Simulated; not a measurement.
**C_i (6-fold void) in SiC (P6_3mc), charge +1**

Wanted: the geometry of C_i (6-fold void) at charge +1 in SiC (P6_3mc), and the states that it brings. We take a cell of 108 host atoms with 1 C put in.

Program: an electronic-structure code. Level of theory: plane-wave PAW DFT, r2SCAN and PBEsol; relaxation and single points of a defect supercell at fixed charge in a uniform background. Results are calculated unless marked as measured.

## (1) Starting point

The cell holds 109 atoms: 54 Si and 55 C. Cell: a = 9.236 Å, b = 9.236 Å, c = 15.108 Å, α = 90.0°, β = 90.0°, γ = 120.0°. It derives from SiC (space group P6_3mc). Nearest the centre at fractional (0.111, 0.222, 0.437): C109 at 0.00 Å, Si5 at 2.01 Å, Si53 at 2.01 Å, Si17 at 2.01 Å, C8 at 2.01 Å, C56 at 2.01 Å, C20 at 2.01 Å, Si74 at 2.37 Å. The cell carries charge +1.

Screening for the image-charge correction: ε∞ = (7.09, 7.09, 7.35), ε0 = (10.43, 10.43, 10.95), computed on the host (DFPT, PBEsol, on the r2SCAN cell), and a cell off the functional's own equilibrium shifts the ionic part.

The cell's shortest repeat is 9.2 Å.

The total moment is held at 1 μB.

## (2) Relaxing the atoms, r2SCAN

Random displacements of about 0.05 Å break the site symmetry at the start, so that the relaxation can reach a distorted minimum if there is one. Forces are taken at one point at (¼, ¼, ¼). The cell holds 1 electron fewer than the neutral one, with a uniform background that keeps it neutral on the whole. The electron count is odd, so at least one spin is unpaired; this run locks the moment at 1 μB.

qp1_M1.relax/input.yaml

```yaml
crystal:
  lattice:
    - [9.23599493, 0.0, 0.0]
    - [-4.61799746, 7.99860624, 0.0]
    - [0.0, 0.0, 15.1078644]
  atoms:
    - { symbol: Si, position: [0.11111111, 0.22222222, 0.8329854] }
    - { symbol: Si, position: [0.22222222, 0.11111111, 0.3329854] }
    - { symbol: Si, position: [0.22222222, 0.11111111, 0.66650102] }
    - { symbol: Si, position: [0.11111111, 0.22222222, 0.16650102] }
    - { symbol: Si, position: [0.0, 0.0, 0.49972248] }
[... 2 atom lines left out ...]
    - { symbol: C, position: [0.0, 0.0, 0.37436694] }
    - { symbol: C, position: [0.11111111, 0.22222222, 0.70799668] }
    - { symbol: C, position: [0.22222222, 0.11111111, 0.20799668] }
    - { symbol: C, position: [0.22222222, 0.11111111, 0.54152848] }
[... 2 atom lines left out ...]
    - { symbol: Si, position: [0.22222222, 0.44444444, 0.3329854] }
    - { symbol: Si, position: [0.22222222, 0.44444444, 0.66650102] }
[... 1 atom line left out ...]
    - { symbol: Si, position: [0.0, 0.33333333, 0.49972248] }
[... 2 atom lines left out ...]
    - { symbol: C, position: [0.0, 0.33333333, 0.37436694] }
[... 1 atom line left out ...]
    - { symbol: C, position: [0.22222222, 0.44444444, 0.20799668] }
    - { symbol: C, position: [0.22222222, 0.44444444, 0.54152848] }
[... 2 atom lines left out ...]
    - { symbol: Si, position: [0.22222222, 0.77777778, 0.3329854] }
[... 2 atom lines left out ...]
    - { symbol: Si, position: [0.0, 0.66666667, 0.49972248] }
[... 2 atom lines left out ...]
    - { symbol: C, position: [0.0, 0.66666667, 0.37436694] }
[... 2 atom lines left out ...]
    - { symbol: C, position: [0.22222222, 0.77777778, 0.54152848] }
[... 2 atom lines left out ...]
    - { symbol: Si, position: [0.55555556, 0.11111111, 0.3329854] }
[... 2 atom lines left out ...]
    - { symbol: Si, position: [0.33333333, 0.0, 0.49972248] }
[... 2 atom lines left out ...]
    - { symbol: C, position: [0.33333333, 0.0, 0.37436694] }
[... 2 atom lines left out ...]
    - { symbol: C, position: [0.55555556, 0.11111111, 0.54152848] }
[... 2 atom lines left out ...]
    - { symbol: Si, position: [0.55555556, 0.44444444, 0.3329854] }
[... 2 atom lines left out ...]
    - { symbol: Si, position: [0.33333333, 0.33333333, 0.49972248] }
[... 2 atom lines left out ...]
    - { symbol: C, position: [0.33333333, 0.33333333, 0.37436694] }
[... 2 atom lines left out ...]
    - { symbol: C, position: [0.55555556, 0.44444444, 0.54152848] }
[... 2 atom lines left out ...]
    - { symbol: Si, position: [0.55555556, 0.77777778, 0.3329854] }
[... 2 atom lines left out ...]
    - { symbol: Si, position: [0.33333333, 0.66666667, 0.49972248] }
[... 2 atom lines left out ...]
    - { symbol: C, position: [0.33333333, 0.66666667, 0.37436694] }
[... 2 atom lines left out ...]
    - { symbol: C, position: [0.55555556, 0.77777778, 0.54152848] }
[... 2 atom lines left out ...]
    - { symbol: Si, position: [0.88888889, 0.11111111, 0.3329854] }
    - { symbol: Si, position: [0.88888889, 0.11111111, 0.66650102] }
[... 1 atom line left out ...]
    - { symbol: Si, position: [0.66666667, 0.0, 0.49972248] }
[... 2 atom lines left out ...]
    - { symbol: C, position: [0.66666667, 0.0, 0.37436694] }
[... 1 atom line left out ...]
    - { symbol: C, position: [0.88888889, 0.11111111, 0.20799668] }
    - { symbol: C, position: [0.88888889, 0.11111111, 0.54152848] }
[... 2 atom lines left out ...]
    - { symbol: Si, position: [0.88888889, 0.44444444, 0.3329854] }
[... 2 atom lines left out ...]
    - { symbol: Si, position: [0.66666667, 0.33333333, 0.49972248] }
[... 2 atom lines left out ...]
    - { symbol: C, position: [0.66666667, 0.33333333, 0.37436694] }
[... 2 atom lines left out ...]
    - { symbol: C, position: [0.88888889, 0.44444444, 0.54152848] }
[... 2 atom lines left out ...]
    - { symbol: Si, position: [0.88888889, 0.77777778, 0.3329854] }
[... 2 atom lines left out ...]
    - { symbol: Si, position: [0.66666667, 0.66666667, 0.49972248] }
[... 2 atom lines left out ...]
    - { symbol: C, position: [0.66666667, 0.66666667, 0.37436694] }
[... 2 atom lines left out ...]
    - { symbol: C, position: [0.88888889, 0.77777778, 0.54152848] }
[... 1 atom line left out ...]
    - { symbol: C, position: [0.111111, 0.222222, 0.437048] }
  host:
    repeats: [3, 3, 1]
    atoms:
      - { symbol: Si, position: [0.33333333, 0.66666667, 0.8329854] }
      - { symbol: Si, position: [0.66666667, 0.33333333, 0.3329854] }
      # ... 10 more atoms of the perfect host
total_charge: 1
basis:
  ecutwfc: 500
  xc_grid: 2
hamiltonian:
  xc: r2scan
  pseudopotentials: { kind: paw, paw: { folder: soft_1 } }
kpoints:
  mp_grid: { grid: [1, 1, 1], shift: [0.25, 0.25, 0.25] }
magnetization:
  spin_polarized: true
  initial_magnetization: 1
  spin_locking: { lock_magnetization: hard }
scf:
  occupations: { method: fixed }
  max_iter: 80
output:
  forces: true
  charged_corrections:
    epsilon: [7.09, 7.09, 7.35]
    static_epsilon: [10.43, 10.43, 10.95]
    defect_position: [0.111111, 0.222222, 0.437048]
relax:
  f_tol: 0.02
  max_steps: 80
  random_displacement: { amplitude: 0.05, seed: 8855 }
checkpoint:
  write: "../qp1_M1.relax.run"
  compress: false
  write_wavefunctions: true
  write_every: 100000
```

Command:

```sh
$ dft run input.yaml --threads 4 --pin off --max-ram 15073MiB --backend cpu --events-out ev --progress --plain --runs-dir out
```

Numbers of over 12 decimals in the logs are rounded to 6 here.

The log of the run:

```text
[... repeated set-up lines and file paths are left out, and long positions are rounded to six places ...]
Warning: This run holds its total moment fixed (magnetization.spin_locking.lock_magnetization: hard) and mixes its density by anderson or broyden (scf.mixing.algorithm, typed or taken by auto). [...]
Engine: dft, aarch64-unknown-linux-gnu
Pseudopotentials: kind: paw
Pseudopotential: Si, paw, valence charge 4, recommended cutoff 500 eV (meta_gga), soft_1/Si.paw
Pseudopotential: C, paw, valence charge 4, recommended cutoff 500 eV (meta_gga), soft_1/C.paw
Functional definition: r2SCAN
  parameter k0 = 0.174
  parameter k1 = 0.065
  parameter a1 = 4.9479
  exchange = r2scan_x(k0 = k0, k1 = k1, a1 = a1)
  correlation = r2scan_c
Crystal: 109 atoms, lattice volume = 1116.095 Å³
Basis set: ecut = 500 eV, 28399 PW (Γ), exchange–correlation on 144×144×240 points (8 copies of the dense FFT grid, shifted against one another)
Bands: 327, of which v1, the nominal top of the filled ones, is band 218 counted from 1 (217 counted from 0)
Symmetry: 1 space group operations
k-points: 1
Non-local potential: Si, projectors of the file, l = 0: 2, l = 1: 2, l = 2: 1
Non-local potential: C, projectors of the file, l = 0: 2, l = 1: 2, l = 2: 1
PAW form: soft (Blöchl's): semilocal exchange-correlation on the pseudo side does not see the compensation charge
PAW frozen core: Si, regenerated for the run's functional (the file was generated under x = pbe(κ = 0.804, μ = 0.219515), c = pbe(β = 0.066725))
PAW frozen core: C, regenerated for the run's functional (the file was generated under x = pbe(κ = 0.804, μ = 0.219515), c = pbe(β = 0.066725))
PAW one-centre angular grid: Si, 302 points (default); XC on 160 Gauss nodes
PAW one-centre angular grid: C, 302 points (default); XC on 219 of its mesh's 2255 points in the sphere
Initial density: superposition of atomic densities (chi_scale 0.1, normalization cell)
Starting moments: Σ|m| = 1 μB on 109 of 109 sites
Initial wavefunctions: pseudopotential atomic-orbital guess
Functional: x = r2scan, c = r2scan; τ floored in thin density (d = 2e-4 eV/Å³)
SCF iter   1: F=—  HF=-48458.058863 eV  |F-HF|=—  |Δ(HF+E_count)|=         —  Δρ=7.25e-2 (↑7.23e-2 ↓7.25e-2)  dr2=2.90e2  dr2_τ=7.48e0  dr2_m=1.54e-1  M=1.000 μB ∫|m|=1.010 μB  β_m=1.20  ethr=3.10e-3  ⟨swp⟩=5.0  Hψ=2242  notcnv=0  defer=214
preconditioner: auto → Resta (q_TF=auto, 2.332 Å⁻¹)  ε∞=3.9  [insulator: Δε(μ)=0.137 eV  Ē_g=13.716 eV  n_scr=244 (ndim 8)  ℏωp=23.2 eV  f_vac=0.000  ε∞_Penn≈3.9]
spin=Collinear: Resta preconditioning applied to the charge; magnetization (m = ρ↑ − ρ↓) channel mixes plain (no charge-response kernel on spin).
SCF iter   2: F=—  HF=-48400.996054 eV  |F-HF|=—  |Δ(HF+E_count)|=    5.71e1  Δρ=4.21e-2 (↑4.21e-2 ↓4.20e-2)  dr2=9.43e1  dr2_τ=4.01e-1  dr2_m=2.31e-2  M=1.000 μB ∫|m|=1.131 μB  β_m=1.20  ethr=3.10e-3  ⟨swp⟩=3.0  Hψ=1124  notcnv=0  defer=214  κ⁻¹=1.0e0(r=1)
SCF iter   3: F=—  HF=-48383.452506 eV  |F-HF|=—  |Δ(HF+E_count)|=    1.75e1  Δρ=1.60e-2 (↑1.59e-2 ↓1.60e-2)  dr2=7.98e0  dr2_τ=3.70e-2  dr2_m=1.20e-2  M=1.000 μB ∫|m|=1.261 μB  β_m=1.20  ethr=3.10e-3  ⟨swp⟩=3.0  Hψ=1015  notcnv=0  defer=215  κ⁻¹=6.2e-2(r=2)
SCF iter   4: F=—  HF=-48384.282581 eV  |F-HF|=—  |Δ(HF+E_count)|=   8.30e-1  Δρ=1.05e-2 (↑1.05e-2 ↓1.05e-2)  dr2=2.82e0  dr2_τ=1.51e-2  dr2_m=2.79e-3  M=1.000 μB ∫|m|=1.212 μB  β_m=1.20  ethr=1.83e-3  ⟨swp⟩=3.0  Hψ=1109  notcnv=0  defer=215  κ⁻¹=3.8e-3(r=3)
SCF iter   5: F=—  HF=-48384.755248 eV  |F-HF|=—  |Δ(HF+E_count)|=   4.73e-1  Δρ=1.92e-3 (↑1.56e-3 ↓1.92e-3)  dr2=1.13e-1  dr2_τ=1.16e-3  dr2_m=2.39e-3  M=1.000 μB ∫|m|=1.170 μB  β_m=1.20  ethr=6.49e-4  ⟨swp⟩=3.0  Hψ=894  notcnv=0  defer=215  κ⁻¹=1.4e-4(r=4)
SCF iter   6: F=—  HF=-48384.772752 eV  |F-HF|=—  |Δ(HF+E_count)|=   1.75e-2  Δρ=8.44e-4 (↑7.32e-4 ↓8.44e-4)  dr2=2.00e-2  dr2_τ=2.09e-4  dr2_m=7.53e-4  M=1.000 μB ∫|m|=1.176 μB  β_m=1.20  ethr=2.59e-5  ⟨swp⟩=3.5  Hψ=1004  notcnv=0  defer=215  κ⁻¹=8.9e-5(r=5)
SCF iter   7: F=—  HF=-48384.779707 eV  |F-HF|=—  |Δ(HF+E_count)|=   6.95e-3  Δρ=5.09e-4 (↑5.09e-4 ↓4.97e-4)  dr2=7.26e-3  dr2_τ=4.97e-5  dr2_m=2.48e-4  M=1.000 μB ∫|m|=1.175 μB  β_m=1.20  ethr=4.60e-6  ⟨swp⟩=3.0  Hψ=893  notcnv=0  defer=215  κ⁻¹=1.6e-5(r=6)
SCF iter   8: F=—  HF=-48384.781124 eV  |F-HF|=—  |Δ(HF+E_count)|=   1.42e-3  Δρ=2.91e-4 (↑2.91e-4 ↓2.60e-4)  dr2=2.18e-3  dr2_τ=1.46e-5  dr2_m=3.17e-5  M=1.000 μB ∫|m|=1.172 μB  β_m=1.20  ethr=1.67e-6  ⟨swp⟩=3.0  Hψ=996  notcnv=0  defer=215  κ⁻¹=4.4e-6(r=7)
SCF iter   9: F=—  HF=-48384.781584 eV  |F-HF|=—  |Δ(HF+E_count)|=   4.60e-4  Δρ=1.72e-4 (↑1.50e-4 ↓1.72e-4)  dr2=6.33e-4  dr2_τ=3.58e-6  dr2_m=6.51e-6  M=1.000 μB ∫|m|=1.173 μB  β_m=1.20  ethr=5.01e-7  ⟨swp⟩=2.0  Hψ=889  notcnv=0  defer=215  κ⁻¹=1.9e-6(r=8)
SCF iter  10: F=—  HF=-48384.781901 eV  |F-HF|=—  |Δ(HF+E_count)|=   3.17e-4  Δρ=7.03e-5 (↑5.83e-5 ↓7.03e-5)  dr2=1.01e-4  dr2_τ=8.30e-7  dr2_m=5.78e-6  M=1.000 μB ∫|m|=1.172 μB  β_m=1.20  ethr=1.46e-7  ⟨swp⟩=2.0  Hψ=889  notcnv=0  defer=215  κ⁻¹=6.8e-7(r=8)
SCF iter  11: F=—  HF=-48384.781960 eV  |F-HF|=—  |Δ(HF+E_count)|=   5.86e-5  Δρ=2.90e-5 (↑2.90e-5 ↓2.67e-5)  dr2=3.05e-5  dr2_τ=1.52e-7  dr2_m=1.33e-6  M=1.000 μB ∫|m|=1.172 μB  β_m=1.20  ethr=2.31e-8  ⟨swp⟩=2.0  Hψ=884  notcnv=0  defer=215  κ⁻¹=3.8e-6(r=8)
SCF iter  12: F=—  HF=-48384.781968 eV  |F-HF|=—  |Δ(HF+E_count)|=   8.62e-6  Δρ=1.43e-5 (↑1.43e-5 ↓1.17e-5)  dr2=5.80e-6  dr2_τ=3.36e-8  dr2_m=2.34e-7  M=1.000 μB ∫|m|=1.172 μB  β_m=1.20  ethr=2.30e-9  ⟨swp⟩=4.5  Hψ=1860  notcnv=0  κ⁻¹=1.2e-6(r=8)
SCF iter  13: F=-48384.781971 eV  HF=-48384.781971 eV  |F-HF|=5.51e-8  |Δ(HF+E_count)|=   2.33e-6  Δρ=5.86e-6 (↑5.86e-6 ↓5.22e-6)  dr2=8.43e-7  dr2_τ=4.83e-9  dr2_m=2.18e-8  M=1.000 μB ∫|m|=1.172 μB  ethr=1.33e-9  ⟨swp⟩=3.5  Hψ=1533  notcnv=0
SCF 1 converged in 13 iterations: F = -48384.781971 eV  dr2 = 8.43e-7
  greatest PAW one-centre occupation: 0.802 electrons in one spin orbital (limit 2), on the C atom at site 108 (counted from 0), in its partial waves of l = 0
relax step   1: F+E_penalty+E_count = -48384.78197076 eV  Δ(F+E_penalty+E_count) = +0.000e0 eV  max|allowed force component| = 2.751e0 eV/Å  Δτ_max = 0.0000 Å  (13 SCF iters, dr2 threshold 1.00e-5 eV, accepted)
[... the SCF cycles and remarks between the steps are left out from here to the last step ...]
relax step   2: F+E_penalty+E_count = -48388.03457274 eV  Δ(F+E_penalty+E_count) = -3.253e0 eV  max|allowed force component| = 1.931e0 eV/Å  Δτ_max = 0.0948 Å  (8 SCF iters, dr2 threshold 1.00e-4 eV, accepted)
[...]
SCF iter   2: F=—  HF=-48390.304279 eV  |F-HF|=—  |Δ(HF+E_count)|=   1.66e-5  Δρ=6.08e-5 (↑6.08e-5 ↓6.04e-5)  dr2=1.84e-4  dr2_τ=2.02e-7  dr2_m=1.08e-7  M=1.000 μB ∫|m|=1.212 μB  β_m=1.20  ethr=9.68e-8  ⟨swp⟩=2.0  Hψ=1105  notcnv=0  defer=212  κ⁻¹=1.0e0(r=1)
SCF iter   3: F=—  HF=-48390.304228 eV  |F-HF|=—  |Δ(HF+E_count)|=   5.01e-5  Δρ=2.96e-5 (↑2.95e-5 ↓2.96e-5)  dr2=3.86e-5  dr2_τ=6.92e-8  dr2_m=3.40e-8  M=1.000 μB ∫|m|=1.212 μB  β_m=1.20  ethr=4.24e-8  ⟨swp⟩=2.0  Hψ=767  notcnv=0  defer=208  κ⁻¹=1.8e-1(r=2)
SCF iter   4: F=—  HF=-48390.303777 eV  |F-HF|=—  |Δ(HF+E_count)|=   4.52e-4  Δρ=1.12e-5 (↑1.09e-5 ↓1.12e-5)  dr2=6.72e-6  dr2_τ=1.55e-8  dr2_m=1.66e-8  M=1.000 μB ∫|m|=1.212 μB  β_m=1.20  ethr=8.88e-9  ⟨swp⟩=2.0  Hψ=827  notcnv=0  defer=208  κ⁻¹=9.3e-3(r=3)
SCF iter   5: F=—  HF=-48390.303777 eV  |F-HF|=—  |Δ(HF+E_count)|=   1.15e-8  Δρ=4.48e-6 (↑4.48e-6 ↓4.43e-6)  dr2=6.74e-7  dr2_τ=2.95e-9  dr2_m=1.23e-8  M=1.000 μB ∫|m|=1.212 μB  β_m=1.20  ethr=1.55e-9  ⟨swp⟩=2.0  Hψ=881  notcnv=0  defer=208  κ⁻¹=1.0e-3(r=4)
SCF iter   6: F=—  HF=-48390.303777 eV  |F-HF|=—  |Δ(HF+E_count)|=   1.40e-7  Δρ=2.37e-6 (↑2.37e-6 ↓2.30e-6)  dr2=1.90e-7  dr2_τ=1.02e-9  dr2_m=2.43e-9  M=1.000 μB ∫|m|=1.212 μB  β_m=1.20  ethr=1.55e-10  ⟨swp⟩=2.0  Hψ=881  notcnv=0  defer=208  κ⁻¹=6.2e-4(r=5)
SCF iter   7: F=—  HF=-48390.303777 eV  |F-HF|=—  |Δ(HF+E_count)|=   4.14e-8  Δρ=8.74e-7 (↑8.74e-7 ↓7.89e-7)  dr2=1.96e-8  dr2_τ=1.56e-10  dr2_m=8.20e-10  M=1.000 μB ∫|m|=1.212 μB  β_m=1.20  ethr=2.30e-11  ⟨swp⟩=4.0  Hψ=1859  notcnv=0  κ⁻¹=6.5e-5(r=6)
SCF iter   8: F=-48390.303777 eV  HF=-48390.303777 eV  |F-HF|=1.54e-9  |Δ(HF+E_count)|=   8.88e-9  Δρ=4.03e-7 (↑3.96e-7 ↓4.03e-7)  dr2=5.54e-9  dr2_τ=3.18e-11  dr2_m=3.89e-11  M=1.000 μB ∫|m|=1.212 μB  ethr=4.51e-12  ⟨swp⟩=3.0  Hψ=1532  notcnv=0
SCF 9 converged in 8 iterations: F = -48390.303777 eV  dr2 = 5.54e-9
relax step   9: F+E_penalty+E_count = -48390.30377713 eV  Δ(F+E_penalty+E_count) = -4.275e-4 eV  max|allowed force component| = 8.253e-3 eV/Å  Δτ_max = 0.0020 Å  (8 SCF iters, accepted)
NSCF: frozen V_eff on 1 k-points
the band table was solved once a step of the walk had ended and its energy, with any forces and stress, was formed, with the checks that follow a solve (3392 applications of the Hamiltonian). They found nothing against the state; [...]
iter 1 solved again at ethr=1.27e-12 eV; its pass at ethr=3.10e-3 eV (dr2=5.54e-9 eV) is discarded
SCF iter   1: F=—  HF=-48390.303777 eV  |F-HF|=—  |Δ(HF+E_count)|=         —  Δρ=4.02e-7 (↑3.96e-7 ↓4.02e-7)  dr2=5.53e-9  dr2_τ=3.18e-11  dr2_m=3.88e-11  M=1.000 μB ∫|m|=1.212 μB  β_m=1.20  ethr=1.27e-12  ⟨swp⟩=3.0  Hψ=2378  notcnv=0
SCF iter   2: F=-48390.303777 eV  HF=-48390.303777 eV  |F-HF|=1.24e-9  |Δ(HF+E_count)|=  9.90e-10  Δρ=2.93e-7 (↑2.93e-7 ↓2.92e-7)  dr2=2.95e-9  dr2_τ=1.54e-11  dr2_m=1.85e-12  M=1.000 μB ∫|m|=1.212 μB  ethr=1.27e-12  ⟨swp⟩=2.0  Hψ=1097  notcnv=0
SCF 10 converged in 2 iterations: F = -48390.303777 eV  dr2 = 2.95e-9
NSCF: frozen V_eff on 1 k-points
the band table was solved once a step of the walk had ended and its energy, with any forces and stress, was formed, with the checks that follow a solve (2110 applications of the Hamiltonian). They found nothing against the state; [...]
SCF converged after 2 iterations
Stability not checked: this state was not tested for a lower state beside it, because the mixer in use, unlike msr1, does not test its closes by its own steps (another_mixer; see scf.mixing.algorithm and scf.lower_state_search)
Magnetization: 1.0000 μB (218.0000 up, 217.0000 down)
Absolute magnetization: 1.2147 μB (∫|ρ↑−ρ↓|, with the PAW one-centre terms)
Spin contamination: 0.0094 ħ² per cell (⟨S²⟩ above its minimum at these occupations)
Per-site moments (μB) at R_I (Å): [(-4.462869949607184e-5, 0.775478), (0.00268398, 0.746941), (0.00655336, 0.766397), [... 106 left out ...]
Free energy (F): -48390.303777 eV
Harris-Foulkes:  -48390.303777 eV  (|F-HF|=1.24e-9)
Internal energy: -48390.303777 eV  (E = F + TS)
E sigma→0 (E₀):  -48390.303777 eV
Fermi energy:    10.322532 (↑ 10.322532, ↓ 9.604108) eV
--- Per-component energies (eV) ---
  E_band       = 1392.579995
  E_kinetic    = 7289.705406
  E_local      = -5254.781131  (includes V_loc(G=0)·N_el)
  E_nonlocal   = 2399.869476
  E_hartree    = 1792.681377
  E_xc         = -5516.509783
  E_vxc        = -6415.277567  (∫ρ·V_xc dr)
  E_paw        = -33574.610829  (= ΣΔE_a)
  E_vpaw       = -511.260480  (= ΣTr[D̂ρ^β])
  E_aug_tail   = 0.000801  (compensation charges beyond the density's cutoff)
  E_vtau       = 298.960796  (kinetic-family band-sum trace: ∫τ·v_τ [+ j·A + Jᵃ·Aᵃ] dr)
  E_ewald      = -15521.169143
  E_core_change = -5.489951  (= ΣΔE_core)
  E_smearing   = -0.000000  (= −TS)
  E_closure    = -0.000000  (closes the sum)
  E_deformation_potential = 18.190943  (in the stress; not in F)
  Σ components = -48390.303777   (vs F -48390.303777, Δ=0.00e0)
--- Forces (eV/Å), atoms counted from 1 ---
  atom   1  Si     0.00014723     0.00018444    -0.00031412
  atom   2  Si     0.00271916    -0.00037726    -0.00245261
  [... 2 atoms left out ...]
  atom   5  Si     0.00227847     0.00814593     0.00139970
  [... 2 atoms left out ...]
  atom   8  C      0.00824618    -0.00042914    -0.00609586
  [... 5 atoms left out ...]
  atom  14  Si    -0.00103957    -0.00239603     0.00147034
  [... 2 atoms left out ...]
  atom  17  Si    -0.00357195     0.00201538    -0.00172904
  [... 2 atoms left out ...]
  atom  20  C     -0.00391500     0.00134195    -0.00002630
  [... 32 atoms left out ...]
  atom  53  Si    -0.00502796    -0.00453853    -0.00453039
  [... 2 atoms left out ...]
  atom  56  C      0.00172290    -0.00685516    -0.00013926
  [... 17 atoms left out ...]
  atom  74  Si    -0.00088113     0.00589456     0.00002036
  [... 34 atoms left out ...]
  atom 109  C     -0.00293805     0.00010898     0.00686193
  max |Σ_I F_I| component: 4.60e-2 eV/Å
--- Charged-cell corrections in eV (Makov–Payne, q = +1.000 e, ε = [10.430, 10.430, 10.950]) ---
  F (periodic)     = -48390.303777  (uncorrected; the corrections below are reported, never added to it)
  E_corr1          = +0.166523  (monopole, q²α_M/2ε̄L, of the cell on which ε is isotropic)
  F Makov-Payne    = -48390.137254  (F + E_corr1; no measured alignment; for a localised charge, not one spread in a band: unchecked)
  no potential alignment in this run, which stands beside a crystal: run the host's input off dft write-host-input, and read the two finished runs by dft place-levels (neither reads a slab, a wire or a sheet, whose cell leaves a vacuum)
--- Band table (eV) ---
  k-point 0 ↑: bands = ["-8.4517", "-6.3183", "-6.0582", "-5.9294", [... 319 left out ...] "18.1786", "18.2278", "18.2355", "18.2788"]
  k-point 0 ↓: bands = ["-8.0727", "-6.3030", "-6.0505", "-5.9203", [... 319 left out ...] "18.1878", "18.2368", "18.2445", "18.2908"]
--- Relaxed structure (9 steps of the walk, 8 accepted, 0 SCFs on fresh bases) ---
  F+E_penalty+E_count = -48390.30377713 eV   max|allowed force component| = 8.253e-3 eV/Å
  atoms:
    - { symbol: Si, position: [0.111363, 0.221939, 0.833545] }
    - { symbol: Si, position: [0.232586, 0.100985, 0.323748] }
    [... 2 atoms left out ...]
    - { symbol: Si, position: [0.004827, 0.005757, 0.505391] }
    [... 2 atoms left out ...]
    - { symbol: C, position: [0.004824, 0.012973, 0.373662] }
    [... 5 atoms left out ...]
    - { symbol: Si, position: [0.216490, 0.451838, 0.330271] }
    [... 2 atoms left out ...]
    - { symbol: Si, position: [0.000967, 0.332573, 0.498858] }
    [... 2 atoms left out ...]
    - { symbol: C, position: [-0.005591, 0.339393, 0.372738] }
    [... 32 atoms left out ...]
    - { symbol: Si, position: [0.326574, 0.327930, 0.505345] }
    [... 2 atoms left out ...]
    - { symbol: C, position: [0.321511, 0.329684, 0.372774] }
    [... 17 atoms left out ...]
    - { symbol: Si, position: [0.882117, 0.117211, 0.330518] }
    [... 34 atoms left out ...]
    - { symbol: C, position: [0.146041, 0.190407, 0.412639] }
```

Elapsed: 10 min, on 4 threads of Arm Neoverse V2, shared host; peak memory 5.3 GiB; 41 min of CPU time.

(Part 1 of 2 ends here.)

[Logs are printed without paths, hosts, clocks, repeated set-up lines and the standing remarks that a program may print on its own settings, such as how far it seeks lower states.]

[Hosts, paths, dates, database ids (printed as entryN), source tags and the programs' standing remarks are cut or masked in the printed files.]

[A defect's name tells the site on which it was built; relaxed atoms can leave that site.]

[For some hosts the program warned that the k-mesh of the response run may be too coarse for force constants and the static dielectric constant; such warnings are not shown here.]
